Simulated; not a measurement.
# BaTe: doping and the phonons, part 2 of 4

Aim: how do added electrons or holes change the phonons of BaTe? The cell was relaxed beforehand at this level; its volume lies 10.0 % under that of the starting entry.

DFT LDA, scalar-relativistic, plane waves, PAW.

So far. Step 2 (Tight relaxation): Little changed from the start: no atom moved by 0.005 Å and no cell edge by 0.1 %. The relaxed cell has a = 4.115 Å (conventional setting).

### 4. Phonons, charge -0.2 e/cell

The force constants come from the linear response of the density to a displacement.

Input file input.yaml:

```yaml
crystal:
  lattice:
    - [4.1149485534, 0.0, 0.0]
    - [0.0, 4.1149485534, 0.0]
    - [0.0, 0.0, 4.1149485534]
  atoms:
    - { symbol: Ba, position: [0.0, 0.0, 0.0] }
    - { symbol: Te, position: [0.5, 0.5, 0.5] }
total_charge: -0.2
kpoints:
  mp_grid: { grid: [8, 8, 8] }
hamiltonian:
  xc: lda
scf:
  occupations: { method: fermi_dirac, width: 0.1 }
  n_extra_bands: 8
output:
  eigenvalues: true
phonons:
  method: dfpt
  qmesh: [2, 2, 2]
  temperatures: { t_max: 1000, t_step: 50 }
  qpath:
    path:
      - [[0.0, 0.0, 0.0], [0.0, 0.5, 0.0], [0.5, 0.5, 0.0], [0.0, 0.0, 0.0], [0.5, 0.5, 0.5], [0.0, 0.5, 0.0]]
      - [[0.5, 0.5, 0.5], [0.5, 0.5, 0.0]]
    npoints: 10
```

The run is started by

```
> dft run input.yaml --threads 4 --pin off --max-ram 8192MiB --backend cpu --events-out ev --progress --plain --runs-dir out
```

Numbers of over 12 decimals in the logs are rounded to 6 here.

Log:

```text
[...]
Crystal: 2 atoms, lattice volume = 69.678 Å³
Basis set: ecut = 420 eV, 1357 PW (Γ), exchange–correlation on 60×60×60 points (8 copies of the dense FFT grid, shifted against one another)
Bands: 22, of which v1, the nominal top of the filled ones, is band 13 counted from 1 (12 counted from 0)
Symmetry: 48 space group operations
k-points: 35 of 512
[...]
SCF iter   1: F=—  HF=-12608.236587 eV  |F-HF|=—  |Δ(HF+E_count)|=         —  Δρ=1.49e-2  dr2=2.46e-1  ethr=1.77e-3  ⟨swp⟩=8.7  Hψ=5125  notcnv=0  defer=8
[...]
SCF iter   9: F=-12608.129947 eV  HF=-12608.129947 eV  |F-HF|=3.64e-12  |Δ(HF+E_count)|=  4.37e-11  Δρ=9.86e-8  dr2=9.25e-12  ethr=1.00e-12  ⟨swp⟩=11.0  Hψ=5250  notcnv=0
SCF 1 converged in 9 iterations: F = -12608.129947 eV  dr2 = 9.25e-12
[...]
NSCF: frozen V_eff on 35 k-points
WARN: eigensolver did not converge in 3 slots of this pass, the one above among them; of largest residual over every band (k=34): 1 band(s) unlocked (lowest unlocked band 21, counted from 0; max residual 1.15e-3 eV among the unlocked bands, 1.15e-3 eV over every band); of lowest unlocked band (k=22): band 21
[...]
DFPT response loops at q = (0, 0, 0) (fractional): preconditioner auto → Kerker (q_TF=auto, 2.318 Å⁻¹) (partly filled bands, converged f_vac=0.000); β = 1.00, the filter's whole step (`scf.mixing.beta` (0.50) is not read by the response loops under this deck's `scf.mixing.preconditioner`; to damp them name `kerker` or `kerker_dos`, under which they read `scf.mixing.beta`, and type it under 1.00, their step now; both keys bind the ground state too); Broyden in place of MSR1
[...]
SCF converged after 9 iterations
Free energy (F): -12608.129947 eV
[...]
Internal energy: -12608.105486 eV  (E = F + TS)
E sigma→0 (E₀):  -12608.117716 eV
Entropy (-TS):   -0.024461 eV (-12.230 meV/atom)
Fermi energy:    10.519713 eV
[...]
--- Band table (eV; the first three rows and the last of 35) ---
  k-point 0: bands = [... 9 lower, -1.4249, 8.9860, 8.9860, 8.9860, 9.8828, 9.8828, 12.1689, 14.2814, ... 5 higher]
  k-point 1: bands = [... 9 lower, -1.2396, 8.0886, 8.8935, 8.8935, 9.9776, 10.5298, 12.8484, 14.2851, ... 5 higher]
  k-point 2: bands = [... 9 lower, -0.8482, 6.8655, 8.6735, 8.6735, 10.2422, 11.6858, 14.0605, 14.4416, ... 5 higher]
  k-point 34: bands = [... 9 lower, -0.3038, 6.0588, 6.0588, 6.0588, 14.3838, 14.3838, 14.3838, 16.4085, ... 5 higher]
--- Phonons (Γ-DFPT): 2 representative perturbations + reference (Σ response iterations 5) ---
  ASR residual: 2.122e-4 → 0.000e0 eV/Å²; symmetrization residual: 1.382e-6 eV/Å²
  ASR residual per site (eV/Å²): 2.12e-4 1.59e-4
  Γ frequencies (cm⁻¹): 0.00 0.00 0.00 89.10 89.10 89.10
--- Phonons (arbitrary-q DFPT): 4 irreducible q on the 2×2×2 mesh ---
  q = [0.0000, 0.0000, 0.0000] (star 1, of the zone-centre solve; hermiticity 1.43e-6, symmetrization 4.68e-11): -0.00 -0.00 -0.00 89.10 89.10 89.10
  q = [0.0000, 0.0000, -0.5000] (star 3, 4 solved perturbations in 400 linear systems a pass and spin channel, the states on 125 of 512 k-point pairs; hermiticity 9.79e-14, symmetrization 3.75e-13): 46.54 46.54 71.71 71.71 106.38 110.27
[...]
q = [-0.5000, -0.5000, -0.5000] (star 1, 2 solved perturbations on 75 of 512 k-point pairs; hermiticity 4.12e-13, symmetrization 3.55e-11): 87.50 87.50 87.50 95.75 95.75 95.75
  sum rule: each row above includes the acoustic sum rule's correction from the zone centre's row sums; it moved no ω² by more than (0.65 cm⁻¹)²
  mesh force constants: q→R imaginary residual 1.45e-17; ASR residual 2.122e-4 → 0.000e0 eV/Å²; symmetrization residual 2.665e-15 eV/Å²
  interpolated dispersion: 62 rows × 6 modes
  density of states and harmonic sums: on the 16×16×16 q-mesh, interpolated from the force constants of a 2×2×2 supercell (no non-analytic term)
  largest difference from the sums on the solved wave vectors: F 8.51e-2 eV, S 1.17e-4 and C_V 3.23e-5 eV/K
  zero-point energy: 0.028320 eV/cell   skipped modes (ω ≤ 0): 3   left out of the sums: 1.22e-4 of the cell's modes: C_V's classical limit lies that fraction below 3 k_B per atom; for a crystal, a wire or a layer, F and S can be off by more, and a phonons.interpolated_qmesh denser along its periods is the remedy for the sampling
```

Run time: 33 s. Hardware: 4 threads of Arm Neoverse V2, shared host; peak memory 0.76 GiB.

Numbers from this step:

* Γ frequencies: 0, 0, 0, 89.1, 89.1, 89.1 cm⁻¹ (negative: imaginary), no LO-TO term
* lowest on path: 0 cm⁻¹
* zero point energy: 0.02832 eV/cell
* point group: m-3m
* unstable on mesh: no
* share imaginary: 0
* highest frequency: 110.7 cm⁻¹
* mean frequency: 76.1 cm⁻¹
* Debye temperature moment2: 147 K, from the second moment of the spectrum
* log mean frequency: 72.8 cm⁻¹

No LO-TO term. The phonon branches at the labelled points (cm⁻¹):

```
    point  branch 1  branch 2  branch 3  branch 4  branch 5  branch 6
        Γ         0         0         0        89        89        89
  halfway        30        30        71        82        82       103
        X        46        46        72        72       106       110
  halfway        44        64        66        74       103       105
        M        41        60        69        69       105       105
  halfway        35        57        76        79        86       102
        Γ         0         0         0        89        89        89
  halfway        60        60        72        85        94        94
        R        88        88        88        96        96        96
  halfway        62        69        72        81       101       101
        X        46        46        72        72       106       110
jump to R        88        88        88        96        96        96
  halfway        68        77        77        80       102       102
        M        41        60        69        69       105       105
```

The phonon branches as a text plot (rows in cm⁻¹):

```
    109 |    ******                                    ***
    104 |   *  * *************                       ****    ****
     99 |                *    *             **   *****     **
     95 |  *              *    *     *************        *
     90 |**   *            **  ******    **       *        *
     85 |  *                 ****   *   *    ***** *      * *
     81 |   **             ****      ***    *    ** *      ***
     76 |     *    *      *  *             **     ** **     **
     72 |   *  **** *** ** **          *****        ******    ***
     67 |          ********   *          **        **        **
     62 |           *** ** **           *           **         **
     58 |          *   *     *       **              **
     53 |         *            *       *              **      *
     49 |       **            *                        ***     *
     44 |  *   *  ****               **                         *
     39 |     *       *******  *    *
     35 |    *               *  *
     30 | * *                 *     *
     25 |                      **
     21 |  *                     * *
     16 |*                      ** *
     12 | *
      7 |*                       *
      2 |                         *
         Γ      X      M          Γ            R        X|R     M
```

The phonon density of states has structure finer than the step of the table below, so its rows give means over 2.5 cm⁻¹, whole bins alone (the curve runs from 0.5 to 112 cm⁻¹). Peaks (cm⁻¹: height): 43.50: 0.0679, 71.50: 0.182, 80.50: 0.128, 104.50: 0.190.

Tetrahedra on 16 16 16, mean over bins of 1 cm⁻¹. Table of phonon density of states by wavenumber; means over each step:

```
wavenumber (cm⁻¹)  phonon density of states (1/cm⁻¹/cell)
              2.5                                  3.5e-5
              5.0                                  1.4e-4
              7.5                                  3.3e-4
             10.0                                  6.9e-4
             12.5                                 0.00105
             15.0                                 0.00161
             17.5                                 0.00245
             20.0                                 0.00370
             22.5                                 0.00510
             25.0                                 0.00663
             27.5                                 0.00838
             30.0                                  0.0107
             32.5                                  0.0137
             35.0                                  0.0177
             37.5                                  0.0236
             40.0                                  0.0346
             42.5                                  0.0604
             45.0                                  0.0648
             47.5                                  0.0565
             50.0                                  0.0490
             52.5                                  0.0451
             55.0                                  0.0447
             57.5                                  0.0449
             60.0                                  0.0486
             62.5                                  0.0629
             65.0                                  0.0707
             67.5                                  0.0964
             70.0                                   0.144
             72.5                                   0.164
             75.0                                   0.142
             77.5                                  0.0969
             80.0                                   0.108
             82.5                                  0.0831
             85.0                                  0.0759
             87.5                                  0.0772
             90.0                                  0.0509
             92.5                                  0.0393
             95.0                                  0.0504
             97.5                                   0.101
            100.0                                   0.152
            102.5                                   0.165
            105.0                                   0.124
            107.5                                  0.0375
            110.0                                  0.0145
```

### 5. Ground state, charge -0.08 e/cell

input.yaml, the sections that differ from step 4:

```yaml
total_charge: -0.08
output:
  forces: true
  stress: true
  eigenvalues: true
  populations: true
# crystal, kpoints, hamiltonian, scf: as in step 4
# phonons: removed
```

Log:

```text
[...]
Crystal: 2 atoms, lattice volume = 69.678 Å³
Basis set: ecut = 420 eV, 1357 PW (Γ)
Bands: 22, of which v1, the nominal top of the filled ones, is band 13 counted from 1 (12 counted from 0)
Symmetry: 48 space group operations
[...]
k-points: 35 of 512
[...]
k-point 2: bands = [... 9 lower, -0.7986, 6.9166, 8.7252, 8.7252, 10.2720, 11.7158, 14.1039, 14.4551, ... 5 higher]
  k-point 34: bands = [... 9 lower, -0.2429, 6.1088, 6.1088, 6.1088, 14.4217, 14.4217, 14.4217, 16.4241, ... 5 higher]
--- Löwdin populations: 2 sites ---
  site symbol       q [e]
     0     Ba      8.4381
     1     Te     17.2070
  spilling = 0.016674 (of n_electrons = 26.080000)
[key lines of the parts left out:]
SCF converged after 6 iterations
Free energy (F): -12609.381238 eV
Fermi energy:    10.300948 eV
P = ⅓ Tr σ = -0.9630 GPa (-9.630 kbar)
```

It took 1.2 s on 4 threads; peak memory 0.38 GiB.

### 6. Phonons, charge -0.08 e/cell

input.yaml, the sections that differ from step 5:

```yaml
output:
  eigenvalues: true
phonons:
  method: dfpt
  qmesh: [2, 2, 2]
  temperatures: { t_max: 1000, t_step: 50 }
  qpath:
    path:
      - [[0.0, 0.0, 0.0], [0.0, 0.5, 0.0], [0.5, 0.5, 0.0], [0.0, 0.0, 0.0], [0.5, 0.5, 0.5], [0.0, 0.5, 0.0]]
      - [[0.5, 0.5, 0.5], [0.5, 0.5, 0.0]]
    npoints: 10
# crystal, total_charge, kpoints, hamiltonian, scf: as in step 5
```

Log:

```text
[...]
Crystal: 2 atoms, lattice volume = 69.678 Å³
Basis set: ecut = 420 eV, 1357 PW (Γ), exchange–correlation on 60×60×60 points (8 copies of the dense FFT grid, shifted against one another)
Bands: 22, of which v1, the nominal top of the filled ones, is band 13 counted from 1 (12 counted from 0)
Symmetry: 48 space group operations
k-points: 35 of 512
[...]
k-point 34: bands = [... 9 lower, -0.2430, 6.1087, 6.1087, 6.1087, 14.4217, 14.4217, 14.4217, 16.4241, ... 5 higher]
[...]
ASR residual: 2.055e-4 → 0.000e0 eV/Å²; symmetrization residual: 2.220e-6 eV/Å²
  ASR residual per site (eV/Å²): 2.05e-4 4.02e-8
  Γ frequencies (cm⁻¹): 0.00 0.00 0.00 84.51 84.51 84.51
--- Phonons (arbitrary-q DFPT): 4 irreducible q on the 2×2×2 mesh ---
[...]
interpolated dispersion: 62 rows × 6 modes
[...]
[key lines of the parts left out:]
SCF converged after 10 iterations
Free energy (F): -12609.381239 eV
Fermi energy:    10.300967 eV
```

Elapsed: 33 s, on 4 threads; peak memory 0.76 GiB.

No LO-TO term. Phonon branches along the path, in cm⁻¹:

```
    point  branch 1  branch 2  branch 3  branch 4  branch 5  branch 6
        Γ         0         0         0        84        84        84
  halfway        28        28        73        78        78       102
        X        43        43        69        69       108       113
  halfway        38        61        62        74       104       106
        M        33        52        68        68       105       105
  halfway        32        58        71        80        85       101
        Γ         0         0         0        84        84        84
  halfway        60        60        70        85        92        92
        R        85        85        85        95        95        95
  halfway        59        66        70        79       100       101
        X        43        43        69        69       108       113
jump to R        85        85        85        95        95        95
  halfway        64        75        75        77       102       102
        M        33        52        68        68       105       105
```

The phonon branches as a text plot (rows in cm⁻¹):

```
    111 |     *****                                    ***
    106 |    * ************                           ****     **
    101 |   *       **   * ***                     ***      ***
     97 |                 *   *            *********      **
     92 |  *  *            **  *       ******   **        *
     87 |**                   **** ****           *        *
     83 |*** *               *  *****   *    ***** *      * *
     78 |   **            ******     ***    *    ** *      ***
     73 |   * *   ****   *   *             **     ** **     ***
     68 |      ****  ******   *        *****        ******     **
     64 |          **      **                      *         **
     59 |          **     *  *       ** *           **         *
     54 |         *  *****     *                     **         *
     50 |                     *        *              **      *
     45 |  *    **                                     ***
     40 |      *  **           *    ***                        *
     35 |     *     *** *****   *                               *
     31 | *  *         *     *  *   *
     26 |   *                 *
     21 |                      * * *
     17 |* *                    ** *
     12 | *
      7 |*                       *
      2 |                         *
         Γ      X      M          Γ            R        X|R     M
```

Between step 4 and this run (charge -0.08 e/cell) the value for the highest frequency moves from 111 cm⁻¹ to 113 cm⁻¹ (+2 %).

### 7. Ground state, charge -0.02 e/cell

input.yaml, the sections that differ from step 6:

```yaml
total_charge: -0.02
output:
  forces: true
  stress: true
  eigenvalues: true
  populations: true
# crystal, kpoints, hamiltonian, scf: as in step 6
# phonons: removed
```

Log:

```text
[...]
Crystal: 2 atoms, lattice volume = 69.678 Å³
Basis set: ecut = 420 eV, 1357 PW (Γ)
Bands: 22, of which v1, the nominal top of the filled ones, is band 13 counted from 1 (12 counted from 0)
Symmetry: 48 space group operations
[...]
k-points: 35 of 512
[...]
k-point 2: bands = [... 9 lower, -0.7728, 6.9427, 8.7515, 8.7515, 10.2880, 11.7319, 14.1267, 14.4626, ... 5 higher]
  k-point 34: bands = [... 9 lower, -0.2117, 6.1342, 6.1342, 6.1342, 14.4416, 14.4416, 14.4416, 16.4327, ... 5 higher]
--- Löwdin populations: 2 sites ---
  site symbol       q [e]
     0     Ba      8.4322
     1     Te     17.2027
  spilling = 0.014799 (of n_electrons = 26.020000)
[key lines of the parts left out:]
SCF converged after 7 iterations
Free energy (F): -12609.992124 eV
Fermi energy:    10.008223 eV
P = ⅓ Tr σ = -0.2497 GPa (-2.497 kbar)
```

It took 1.2 s on 4 threads; peak memory 0.38 GiB; 3.6 s of CPU time.

(Continued in part 3 of 4.)

[Launcher and loader lines and one remark on files are left out of these logs.]

[Logs are printed without paths, hosts, clocks, repeated set-up lines and the standing remarks that a program may print on its own settings, such as how far it seeks lower states.]

[Hosts, paths, dates, database ids (printed as entryN), source tags and the programs' standing remarks are cut or masked in the printed files.]
